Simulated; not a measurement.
## Magnetic state of MnCuO2 (Crednerite) from several starts

Does MnCuO2 (Crednerite) prefer parallel or opposed moments?

Program: an electronic-structure code. Level of theory: PBEsol with U = 6 eV on Cu d and U = 4 eV on Mn d; plane-wave spin-polarised DFT, collinear, default PAW files, self-consistent single point. Results are calculated unless marked as measured.

The database entry behind the starting cell differs from later determinations by our own check (a about 1 % short, old inner coordinates), so it need not match the best structure at ambient conditions.

### Step 1. Starting point

The structure is monoclinic, space group C2/m (No. 12). The conventional cell has a = 5.530 Å, b = 2.884 Å, c = 5.898 Å, α = 90.00°, β = 104.60°, γ = 90.00°. Nearest to Mn lie 6 O at 1.79 to 2.24 Å. Cu has 2 O at 2.04 Å nearest. O has 3 Mn at 1.79 to 2.24 Å and 1 Cu at 2.04 Å nearest. Farther neighbours and most contacts between anions are not listed.

### Step 2. Run 1 (ferro ++)

The first start has every moment pointing the same way.

input.yaml

```yaml
crystal:
  lattice:
    - [2.765, -1.442, 0.0]
    - [2.765, 1.442, 0.0]
    - [-1.4867050749, 0.0, 5.7075486875]
  atoms:
    - { symbol: Mn, position: [0.0, 0.0, 0.0], spin: 4.5 }
    - { symbol: Cu, position: [0.5, 0.5, 0.5], spin: 1.0 }
    - { symbol: O, position: [0.416, 0.416, 0.143] }
    - { symbol: O, position: [0.584, 0.584, 0.857] }
magnetization:
  spin_polarized: true
kpoints:
  mp_grid: { grid: [10, 10, 6] }
hamiltonian:
  xc: pbesol
  hubbard:
    sites:
      - { species: Cu, l: d, u_eff: 6.0 }
      - { species: Mn, l: d, u_eff: 4.0 }
    projectors: ortho-atomic
scf:
  occupations: { method: fermi_dirac, width: 0.05 }
checkpoint:
  write: ground.run
  compress: false
  write_wavefunctions: false
  write_every: 100000
output:
  write_density: true
  write_potential: true
  elf: true
  volumetric_format: npy
```

On the command line:

```sh
dft run input.yaml --threads 4 --pin off --max-ram 8192MiB --backend cpu --events-out ev --progress --plain --runs-dir out
```

Numbers of over 12 decimals in the logs are rounded to 6 here.

Log:

```text
Engine: dft, aarch64-unknown-linux-gnu
Pseudopotentials: kind: paw
Pseudopotential: Mn, paw, valence charge 15, recommended cutoff 420 eV (normal), Mn.paw
Pseudopotential: Cu, paw, valence charge 19, recommended cutoff 420 eV (normal), Cu.paw
Pseudopotential: O, paw, valence charge 6, recommended cutoff 420 eV (normal), O.paw
Functional definition: PBEsol
  exchange = pbesol_x
  correlation = pbesol_c
Crystal: 4 atoms, lattice volume = 45.513 Å³
Basis set: ecut = 420 eV, 883 PW (Γ)
Bands: 31, of which v1, the nominal top of the filled ones, is band 23 counted from 1 (22 counted from 0)
Symmetry: 4 space group operations
Space group: C2/m (ITA 12), of the structure as read, at distance tolerance 3.6e-5 Å
Magnetic group: BNS 12.58 (UNI 65), of the structure as read, at distance tolerance 3.6e-5 Å
k-points: 172 of 600
Non-local potential: Mn, projectors of the file, l = 0: 3, l = 1: 2, l = 2: 3, l = 3: 1
Non-local potential: Cu, projectors of the file, l = 0: 3, l = 1: 2, l = 2: 3, l = 3: 1
Non-local potential: O, projectors of the file, l = 0: 2, l = 1: 2, l = 2: 1
PAW form: soft (Blöchl's): semilocal exchange-correlation on the pseudo side does not see the compensation charge
PAW frozen core: Mn, regenerated for the run's functional, and the local potential with it (the file was generated under x = pbe(κ = 0.804, μ = 0.219515), c = pbe(β = 0.066725))
PAW frozen core: Cu, regenerated for the run's functional, and the local potential with it (the file was generated under x = pbe(κ = 0.804, μ = 0.219515), c = pbe(β = 0.066725))
PAW frozen core: O, regenerated for the run's functional, and the local potential with it (the file was generated under x = pbe(κ = 0.804, μ = 0.219515), c = pbe(β = 0.066725))
PAW one-centre angular grid: Mn, 590 points (default); XC on 64 Gauss nodes
PAW one-centre angular grid: Cu, 590 points (default); XC on 64 Gauss nodes
PAW one-centre angular grid: O, 110 points (default); XC on 64 Gauss nodes
Initial density: superposition of atomic densities (chi_scale 0.1, normalization cell, long waves kept (reshape's long-wave potential 0.39 eV rms))
Starting moments: Σ|m| = 5.5 μB on 2 of 4 sites
Initial wavefunctions: pseudopotential atomic-orbital guess
Functional: x = pbesol(κ = 0.804, μ = 0.123457), c = pbesol(β = 0.046)
SCF iter   1: F=—  HF=-11574.406428 eV  |F-HF|=—  |Δ(HF+E_count)|=         —  Δρ=1.03e-1 (↑7.65e-2 ↓1.03e-1)  dr2=4.67e0  dr2_m=2.13e0  M=4.000 μB ∫|m|=4.300 μB  β_m=0.30  ethr=3.10e-3  ⟨swp⟩=5.6  Hψ=37311  notcnv=0
preconditioner: auto → Kerker (q_TF=auto, 2.733 Å⁻¹)  [metal: Δε(μ)=0.037 eV  Ē_g=12.733 eV  σ=0.050 eV  W_gap=0.18  n_scr=16 (ndim 8)  ℏωp=30.1 eV  f_vac=0.001  D(μ)=0.39/eV (n_scr^D=2)]
spin=Collinear: Kerker preconditioning applied to the charge; magnetization (m = ρ↑ − ρ↓) channel mixes plain (no charge-response kernel on spin).
SCF iter   2: F=—  HF=-11574.130699 eV  |F-HF|=—  |Δ(HF+E_count)|=   2.76e-1  Δρ=5.90e-2 (↑5.52e-2 ↓5.90e-2)  dr2=6.08e-1  dr2_m=1.16e0  M=4.000 μB ∫|m|=4.280 μB  β_m=0.30  ethr=3.10e-3  ⟨swp⟩=3.4  Hψ=21877  notcnv=0  defer=676
SCF iter   3: F=—  HF=-11574.404562 eV  |F-HF|=—  |Δ(HF+E_count)|=   2.74e-1  Δρ=4.37e-2 (↑4.37e-2 ↓4.00e-2)  dr2=1.81e-1  dr2_m=6.55e-1  M=3.996 μB ∫|m|=4.240 μB  β_m=0.30  ethr=1.32e-3  ⟨swp⟩=2.2  Hψ=14227  notcnv=0  defer=662
SCF iter   4: F=—  HF=-11574.614814 eV  |F-HF|=—  |Δ(HF+E_count)|=   2.10e-1  Δρ=3.24e-2 (↑3.24e-2 ↓2.63e-2)  dr2=3.54e-2  dr2_m=3.54e-1  M=3.987 μB ∫|m|=4.213 μB  β_m=0.30  ethr=3.94e-4  ⟨swp⟩=2.8  Hψ=19453  notcnv=0  defer=659
SCF iter   5: F=—  HF=-11574.720243 eV  |F-HF|=—  |Δ(HF+E_count)|=   1.05e-1  Δρ=2.42e-2 (↑2.42e-2 ↓1.97e-2)  dr2=2.29e-2  dr2_m=1.98e-1  M=3.985 μB ∫|m|=4.189 μB  β_m=0.30  ethr=7.70e-5  ⟨swp⟩=2.1  Hψ=13268  notcnv=0  defer=651
SCF iter   6: F=—  HF=-11574.776987 eV  |F-HF|=—  |Δ(HF+E_count)|=   5.67e-2  Δρ=1.71e-2 (↑1.51e-2 ↓1.71e-2)  dr2=5.35e-3  dr2_m=1.06e-1  M=3.988 μB ∫|m|=4.173 μB  β_m=0.30  ethr=4.97e-5  ⟨swp⟩=2.1  Hψ=17713  notcnv=0  defer=653
SCF iter   7: F=—  HF=-11574.811031 eV  |F-HF|=—  |Δ(HF+E_count)|=   3.40e-2  Δρ=1.27e-2 (↑1.27e-2 ↓1.24e-2)  dr2=3.86e-3  dr2_m=6.53e-2  M=3.985 μB ∫|m|=4.155 μB  β_m=0.30  ethr=1.16e-5  ⟨swp⟩=2.0  Hψ=19183  notcnv=0  defer=651
Mixer restart at iter 7: flushing history
spin-set hold released at iteration 7 (site moments contracting): the magnetisation degrees of freedom join the quasi-Newton model from the next iteration; the mixer history was flushed
SCF iter   8: F=—  HF=-11574.830482 eV  |F-HF|=—  |Δ(HF+E_count)|=   1.95e-2  Δρ=9.58e-3 (↑9.54e-3 ↓9.58e-3)  dr2=1.69e-3  dr2_m=3.78e-2  M=3.986 μB ∫|m|=4.142 μB  β_m=0.65  ethr=8.38e-6  ⟨swp⟩=2.2  Hψ=16868  notcnv=0  defer=651
SCF iter   9: F=—  HF=-11574.860294 eV  |F-HF|=—  |Δ(HF+E_count)|=   2.98e-2  Δρ=2.83e-3 (↑2.83e-3 ↓7.51e-4)  dr2=1.80e-3  dr2_m=1.30e-3  M=3.986 μB ∫|m|=4.098 μB  β_m=0.70  ethr=3.67e-6  ⟨swp⟩=2.0  Hψ=20158  notcnv=0  defer=659
SCF iter  10: F=—  HF=-11574.860619 eV  |F-HF|=—  |Δ(HF+E_count)|=   3.25e-4  Δρ=1.12e-3 (↑5.98e-4 ↓1.12e-3)  dr2=2.31e-4  dr2_m=2.66e-4  M=3.988 μB ∫|m|=4.091 μB  β_m=0.83  ethr=3.67e-6  ⟨swp⟩=2.0  Hψ=18553  notcnv=0  defer=661
SCF iter  11: F=—  HF=-11574.860771 eV  |F-HF|=—  |Δ(HF+E_count)|=   1.52e-4  Δρ=2.50e-4 (↑1.79e-4 ↓2.50e-4)  dr2=2.49e-5  dr2_m=1.56e-5  M=3.988 μB ∫|m|=4.086 μB  β_m=0.92  ethr=5.03e-7  ⟨swp⟩=2.0  Hψ=15532  notcnv=0  defer=661
SCF iter  12: F=—  HF=-11574.860793 eV  |F-HF|=—  |Δ(HF+E_count)|=   2.11e-5  Δρ=2.29e-4 (↑2.04e-4 ↓2.29e-4)  dr2=4.53e-5  dr2_m=5.10e-7  M=3.988 μB ∫|m|=4.085 μB  β_m=0.64  ethr=5.42e-8  ⟨swp⟩=2.0  Hψ=17934  notcnv=0  defer=661
SCF iter  13: F=—  HF=-11574.860776 eV  |F-HF|=—  |Δ(HF+E_count)|=   1.69e-5  Δρ=2.86e-5 (↑2.86e-5 ↓2.70e-5)  dr2=2.75e-6  dr2_m=1.07e-7  M=3.988 μB ∫|m|=4.084 μB  β_m=0.82  ethr=5.42e-8  ⟨swp⟩=2.0  Hψ=17749  notcnv=0  defer=661
SCF iter  14: F=—  HF=-11574.860776 eV  |F-HF|=—  |Δ(HF+E_count)|=   1.18e-7  Δρ=2.66e-5 (↑2.66e-5 ↓2.35e-5)  dr2=1.60e-6  dr2_m=5.80e-9  M=3.988 μB ∫|m|=4.084 μB  β_m=0.91  ethr=5.98e-9  ⟨swp⟩=2.0  Hψ=12420  notcnv=0  defer=661
SCF iter  15: F=—  HF=-11574.860775 eV  |F-HF|=—  |Δ(HF+E_count)|=   3.16e-7  Δρ=7.69e-6 (↑7.69e-6 ↓6.12e-6)  dr2=1.24e-7  dr2_m=5.22e-10  M=3.988 μB ∫|m|=4.084 μB  β_m=0.95  ethr=3.49e-9  ⟨swp⟩=2.2  Hψ=13674  notcnv=0  defer=661
SCF iter  16: F=-11574.860775 eV  HF=-11574.860775 eV  |F-HF|=1.17e-8  |Δ(HF+E_count)|=   2.26e-9  Δρ=5.08e-6 (↑5.08e-6 ↓4.37e-6)  dr2=1.93e-8  dr2_m=2.29e-9  M=3.988 μB ∫|m|=4.084 μB  ethr=2.17e-10  ⟨swp⟩=7.0  Hψ=28585  notcnv=0
SCF 1 converged in 16 iterations: F = -11574.860775 eV  dr2 = 1.93e-8
  greatest PAW one-centre occupation: 1.002 electrons in one spin orbital (limit 2), on the Mn atom at site 0 (counted from 0), in its partial waves of l = 1
SCF converged after 16 iterations
Magnetization: 3.9881 μB (24.9941 up, 21.0059 down)
Absolute magnetization: 4.0916 μB (∫|ρ↑−ρ↓|, with the PAW one-centre terms)
Spin contamination: 0.0469 ħ² per cell (⟨S²⟩ above its minimum at these occupations)
Per-site moments (μB) at R_I (Å): [(3.096775, 0.738364), (0.015085, 0.840952), (0.032596, 0.738364), (0.032596, 0.738364)]
Free energy (F): -11574.860775 eV
Harris-Foulkes:  -11574.860775 eV  (|F-HF|=1.17e-8)
Internal energy: -11574.859781 eV  (E = F + TS)
E sigma→0 (E₀):  -11574.860278 eV
Entropy (-TS):   -0.000995 eV (-0.249 meV/atom)
Fermi energy:    11.343428 eV
--- Per-component energies (eV) ---
  E_band       = -771.958280
  E_kinetic    = 954.708266
  E_local      = -7716.085035  (includes V_loc(G=0)·N_el)
  E_nonlocal   = 750.359348
  E_hartree    = 3278.453799
  E_xc         = -344.700527
  E_vxc        = -443.665121  (∫ρ·V_xc dr)
  E_hubbard    = 2.279081  (on-site DFT+U / exact-exchange correction)
  E_vhub       = -35.373284  (the Hubbard potential's part of the band-sum identity)
  E_paw        = -3213.787719  (= ΣΔE_a)
  E_vpaw       = -838.817603  (= ΣTr[D̂ρ^β])
  E_aug_tail   = 0.005244  (compensation charges beyond the density's cutoff)
  E_ewald      = -5286.538666
  E_core_change = 0.446428  (= ΣΔE_core)
  E_smearing   = -0.000995  (= −TS)
  E_closure    = -0.000000  (closes the sum)
  Σ components = -11574.860775   (vs F -11574.860775, Δ=0.00e0)
--- Band table (eV; the first three rows and the last of 344) ---
  k-point 0 ↑: bands = [... 19 lower, 6.9678, 7.1753, 7.8716, 8.2227, 8.7549, 11.3765, 11.6729, 14.5381, ... 4 higher]
  k-point 1 ↑: bands = [... 19 lower, 6.8433, 6.8494, 7.9988, 8.4901, 8.8892, 11.3687, 11.8338, 14.5151, ... 4 higher]
  k-point 2 ↑: bands = [... 19 lower, 6.6599, 6.6686, 8.1978, 8.7999, 9.0458, 11.3140, 12.2882, 14.4685, ... 4 higher]
  k-point 171 ↓: bands = [... 19 lower, 7.7377, 9.2587, 12.8535, 14.2169, 14.2484, 14.5967, 15.3298, 15.4458, ... 4 higher]
Occupation matrices written to <dir>
```

The job ended after 11 s (4 threads of Arm Neoverse V2, shared host; peak memory 0.69 GiB; 43 s of CPU time).

In the SCF lines HF is the Harris–Foulkes energy and dr2 the Hartree energy of the density residual, in eV; the loop may stop once dr2 is under the threshold and the program's other checks hold. Hψ counts applications of the Hamiltonian.

Site moment by atom:

| atom | site moment (μB) |
| --- | --- |
| Mn1 | 3.10 |
| Cu2 | 0.02 |
| O3 | 0.03 |
| O4 | 0.03 |

The run ends ferromagnetic, with moments up to 3.10 μB; some typed moments fell under 0.15 μB.

Spin density in the ac plane of the conventional cell at fractional y = 0.000, with atoms of Mn and Cu and O within 0.2 Å of it.

Ten even steps from '0' (0.0 e/Å³) to '9' (6.3 e/Å³), each cell a mean:
```
620000000000016
100000000000001
000000000000000
000000000000000
000000000000000
000000000000000
000000000000000
000000000000000
000000000000000
000000000000000
000000000000000
000000000000000
000000000000000
320000000000001
940000000000016
```
Columns run along a (5.5 Å), rows up along c (5.9 Å), edges of the conventional cell, whose origin can differ from the input's. Atoms in or near the plane, at fractional coordinates: Mn at (0.00, 0.00), Cu at (0.50, 0.50), O at (0.42, 0.14), O at (0.58, 0.86).

Valence density in the ac plane of the conventional cell at fractional y = 0.000, with atoms of Mn and Cu and O within 0.2 Å of it. It is the smooth field of the valence electrons, not physical close to the nuclei.

Ten steps, logarithmic in the rise over the least value, from '0' (0 e/Å³) to '9' (51 e/Å³), each cell a mean:
```
741000013321147
310000135531124
000000135531000
000000123210000
000000011100000
000000133200000
000001588410000
000002798400000
000002575100000
000001221000000
000001221000000
000013432000000
210024542000001
642124531000014
862012211110147
```
Columns run along a (5.5 Å), rows up along c (5.9 Å), edges of the conventional cell, whose origin can differ from the input's. Atoms in or near the plane, at fractional coordinates: Mn at (0.00, 0.00), Cu at (0.50, 0.50), O at (0.42, 0.14), O at (0.58, 0.86).

ELF in the ac plane of the conventional cell at fractional y = 0.000, with atoms of Mn and Cu and O within 0.2 Å of it. It is the smooth field of the valence electrons, not physical close to the nuclei.

Values, 15 rows by 15 columns, each cell a mean:
```
0.77 0.51 0.19 0.09 0.17 0.22 0.20 0.40 0.65 0.74 0.75 0.41 0.19 0.49 0.75
0.41 0.21 0.09 0.05 0.04 0.11 0.41 0.72 0.57 0.58 0.80 0.52 0.17 0.32 0.47
0.11 0.08 0.05 0.03 0.04 0.21 0.61 0.77 0.55 0.64 0.78 0.47 0.14 0.13 0.15
0.06 0.05 0.03 0.02 0.04 0.21 0.53 0.73 0.75 0.72 0.57 0.25 0.09 0.07 0.07
0.05 0.05 0.04 0.03 0.05 0.13 0.23 0.31 0.32 0.27 0.19 0.10 0.06 0.05 0.05
0.09 0.09 0.08 0.07 0.09 0.12 0.14 0.19 0.20 0.16 0.13 0.10 0.08 0.08 0.08
0.12 0.12 0.11 0.10 0.13 0.17 0.30 0.58 0.52 0.26 0.16 0.12 0.10 0.11 0.12
0.12 0.12 0.11 0.11 0.15 0.21 0.46 0.81 0.60 0.26 0.16 0.12 0.11 0.12 0.12
0.11 0.10 0.09 0.10 0.14 0.18 0.30 0.41 0.28 0.17 0.13 0.10 0.09 0.10 0.11
0.07 0.07 0.06 0.08 0.11 0.12 0.14 0.14 0.13 0.12 0.09 0.06 0.06 0.06 0.07
0.06 0.06 0.06 0.10 0.25 0.44 0.55 0.56 0.45 0.25 0.08 0.03 0.03 0.04 0.05
0.09 0.09 0.09 0.21 0.57 0.76 0.72 0.76 0.71 0.39 0.09 0.02 0.03 0.05 0.07
0.24 0.23 0.15 0.30 0.74 0.70 0.43 0.68 0.71 0.32 0.06 0.03 0.05 0.08 0.15
0.64 0.52 0.25 0.29 0.73 0.74 0.64 0.70 0.43 0.16 0.09 0.06 0.08 0.22 0.49
0.85 0.66 0.29 0.20 0.54 0.69 0.59 0.33 0.25 0.38 0.39 0.19 0.15 0.44 0.77
```
Columns run along a (5.5 Å), rows up along c (5.9 Å), edges of the conventional cell, whose origin can differ from the input's. Atoms in or near the plane, at fractional coordinates: Mn at (0.00, 0.00), Cu at (0.50, 0.50), O at (0.42, 0.14), O at (0.58, 0.86).

### Step 3. Order 2, typed as antiferro q=(0,1/2,1/2) +−+−

Wavevectors q are in fractions of the reciprocal vectors of the first cell as typed.

Now an order with opposed moments, at the same cutoff and smearing.

The shells start from the occupation matrices of the lowest run so far, in the hope that the orders share one orbital state.

This order needs a doubled cell of 8 atoms.

input.yaml

```yaml
crystal:
  lattice:
    - [2.765, -1.442, 0.0]
    - [5.53, 2.884, 0.0]
    - [1.2782949251, 1.442, 5.7075486875]
  atoms:
    - { symbol: Mn, position: [0.0, 0.0, 0.0], spin: 4.5 }
    - { symbol: Mn, position: [0.0, 0.5, 0.0], spin: -4.5 }
    - { symbol: Cu, position: [0.5, 0.0, 0.5], spin: 1.0 }
    - { symbol: Cu, position: [0.5, 0.5, 0.5], spin: -1.0 }
    - { symbol: O, position: [0.416, 0.1365, 0.143] }
    - { symbol: O, position: [0.416, 0.6365, 0.143] }
    - { symbol: O, position: [0.584, 0.8635, 0.857] }
    - { symbol: O, position: [0.584, 0.3635, 0.857] }
magnetization:
  spin_polarized: true
kpoints:
  mp_grid: { grid: [10, 6, 5] }
hamiltonian:
  xc: pbesol
  hubbard:
    occupation_matrices:
      a0_more:
        matrix:
          - [0.99, 0.0031, 0.0, -0.0077, 0.0]
          - [0.0031, 0.9855, 0.0, 0.0129, 0.0]
          - [0.0, 0.0, 0.6876, 0.0, -0.2297]
          - [-0.0077, 0.0129, 0.0, 0.9752, 0.0]
          - [0.0, 0.0, -0.2297, 0.0, 0.8167]
      a0_less:
        matrix:
          - [0.0777, 0.0016, 0.0, 0.0132, 0.0]
          - [0.0016, 0.1079, 0.0, -0.0385, 0.0]
          - [0.0, 0.0, 0.2477, 0.0, 0.1183]
          - [0.0132, -0.0385, 0.0, 0.1429, 0.0]
          - [0.0, 0.0, 0.1183, 0.0, 0.1857]
      a1_more:
        matrix:
          - [0.9314, -0.0041, 0.0, -0.002, 0.0]
          - [-0.0041, 0.9977, 0.0, 0.0001, 0.0]
          - [0.0, 0.0, 0.997, 0.0, 0.0002]
          - [-0.002, 0.0001, 0.0, 0.9952, 0.0]
          - [0.0, 0.0, 0.0002, 0.0, 0.9964]
      a1_less:
        matrix:
          - [0.928, -0.0021, 0.0, -0.0012, 0.0]
          - [-0.0021, 0.9979, 0.0, 0.0001, 0.0]
          - [0.0, 0.0, 0.9975, 0.0, -0.0004]
          - [-0.0012, 0.0001, 0.0, 0.995, 0.0]
          - [0.0, 0.0, -0.0004, 0.0, 0.9961]
    sites:
      - { site: 0, l: d, u_eff: 4.0, starting_ns: [{ spin: up, occupation_matrix: a0_more }, { spin: down, occupation_matrix: a0_less }] }
      - { site: 1, l: d, u_eff: 4.0, starting_ns: [{ spin: up, occupation_matrix: a0_less }, { spin: down, occupation_matrix: a0_more }] }
      - { site: 2, l: d, u_eff: 6.0, starting_ns: [{ spin: up, occupation_matrix: a1_more }, { spin: down, occupation_matrix: a1_less }] }
      - { site: 3, l: d, u_eff: 6.0, starting_ns: [{ spin: up, occupation_matrix: a1_less }, { spin: down, occupation_matrix: a1_more }] }
    projectors: ortho-atomic
scf:
  occupations: { method: fermi_dirac, width: 0.05 }
  lower_state_search: "off"
checkpoint:
  write: ground.run
  compress: false
  write_wavefunctions: false
  write_every: 100000
```

Log:

```text
[...]
Crystal: 8 atoms, lattice volume = 91.027 Å³
Basis set: ecut = 420 eV, 1773 PW (Γ)
Bands: 62, of which v1, the nominal top of the filled ones, is band 46 counted from 1 (45 counted from 0)
Symmetry: 2 space group operations
[...]
k-points: 152 of 300
[...]
Starting moments: Σ|m| = 11 μB on 4 of 8 sites
Starting magnetic order: antiferromagnet; a translation exchanges its spin sublattices: spin-degenerate at every k-point
[...]
the translation (0, 0.5, 0) carries every atom to within crystal.symmetry.tolerance of an atom of its element with the starting moment reversed, but both spin channels are solved: the dense FFT box has an odd point count along it
SCF iter   1: F=—  HF=-23150.037929 eV  |F-HF|=—  |Δ(HF+E_count)|=         —  Δρ=9.54e-2 (↑9.54e-2 ↓9.54e-2)  dr2=9.96e0  dr2_m=4.78e0  M=0.000 μB ∫|m|=7.891 μB  β_m=0.30  ethr=3.10e-3  ⟨swp⟩=5.7  Hψ=63773  notcnv=0  defer=232
[...]
spin=Collinear: Resta preconditioning applied to the charge; magnetization (m = ρ↑ − ρ↓) channel mixes plain (no charge-response kernel on spin).
SCF iter   2: F=—  HF=-23149.003887 eV  |F-HF|=—  |Δ(HF+E_count)|=    1.03e0  Δρ=5.94e-2 (↑5.94e-2 ↓5.94e-2)  dr2=7.73e-1  dr2_m=2.58e0  M=-0.000 μB ∫|m|=7.998 μB  β_m=0.30  ethr=3.10e-3  ⟨swp⟩=3.0  Hψ=37437  notcnv=0  defer=2288
[...]
SCF iter  17: F=-23149.904675 eV  HF=-23149.904675 eV  |F-HF|=1.45e-9  |Δ(HF+E_count)|=   3.32e-7  Δρ=7.38e-7 (↑7.01e-7 ↓7.38e-7)  dr2=1.63e-9  dr2_m=7.37e-12  M=0.000 μB ∫|m|=7.785 μB  ethr=4.90e-11  ⟨swp⟩=1.0  Hψ=51623  notcnv=0
SCF 1 converged in 17 iterations: F = -23149.904675 eV  dr2 = 1.63e-9
[...]
SCF converged after 17 iterations
an eigenvalue changed by more than its tolerance at an iteration that met the thresholds in force, so the SCF went on 2 times, its first undamped step at iteration 15: the last check found none over its tolerance
Magnetization: 0.0000 μB (46.0000 up, 46.0000 down)
Absolute magnetization: 7.8018 μB (∫|ρ↑−ρ↓|, with the PAW one-centre terms)
[...]
Per-site moments (μB) at R_I (Å): [(3.035414, 0.738364), (-3.035414, 0.738364), (0.000139539, 0.840952), (-0.000139654, 0.840952), (0.032611, 0.738364), (-0.032610, 0.738364), (0.032611, 0.738364), (-0.032610, 0.738364)]
Free energy (F): -23149.904675 eV
[...]
Internal energy: -23149.904667 eV  (E = F + TS)
E sigma→0 (E₀):  -23149.904671 eV
Entropy (-TS):   -0.000007 eV (-0.001 meV/atom)
Fermi energy:    11.056165 eV
[...]
--- Specified on-site occupations, and those of the state reported ---
  electrons in the specified blocks: 30.0982 specified, 30.1698 found
  site 0 (l=d) ↓: largest change of an orbital's occupation 0.0245; electrons 0.7619 specified, 0.8154 found; spectral distance 0.0282
  site 1 (l=d) ↑: largest change of an orbital's occupation 0.0245; electrons 0.7619 specified, 0.8154 found; spectral distance 0.0282
[...]
Occupation matrices written to <dir>
```

Run time: 53 s. Hardware: 4 threads; peak memory 1.6 GiB; 3.5 min of CPU time.

Site moment by atom:

| atom | site moment (μB) |
| --- | --- |
| Mn1 | 3.04 |
| Mn2 | -3.04 |
| Cu3 | 0.00 |
| Cu4 | 0.00 |
| O5 | 0.03 |
| O6 | -0.03 |
| O7 | 0.03 |
| O8 | -0.03 |

The run ends antiferromagnetic, with moments up to 3.04 μB; some typed moments fell under 0.15 μB, 22.9 meV an atom below the first run in free energy.

(Part 1 of 2 ends here.)

[Logs and program files are shortened in this print: banners, set-up blocks, solver, clock and traceback lines can be left out without a mark of their own.]

[Logs are printed without paths, hosts, clocks, repeated set-up lines and the standing remarks that a program may print on its own settings, such as how far it seeks lower states.]

[Hosts, paths, dates, database ids (printed as entryN), source tags and the programs' standing remarks are cut or masked in the printed files.]

[Where a cell is said to come from a database of computed structures, the database is the Materials Project.]
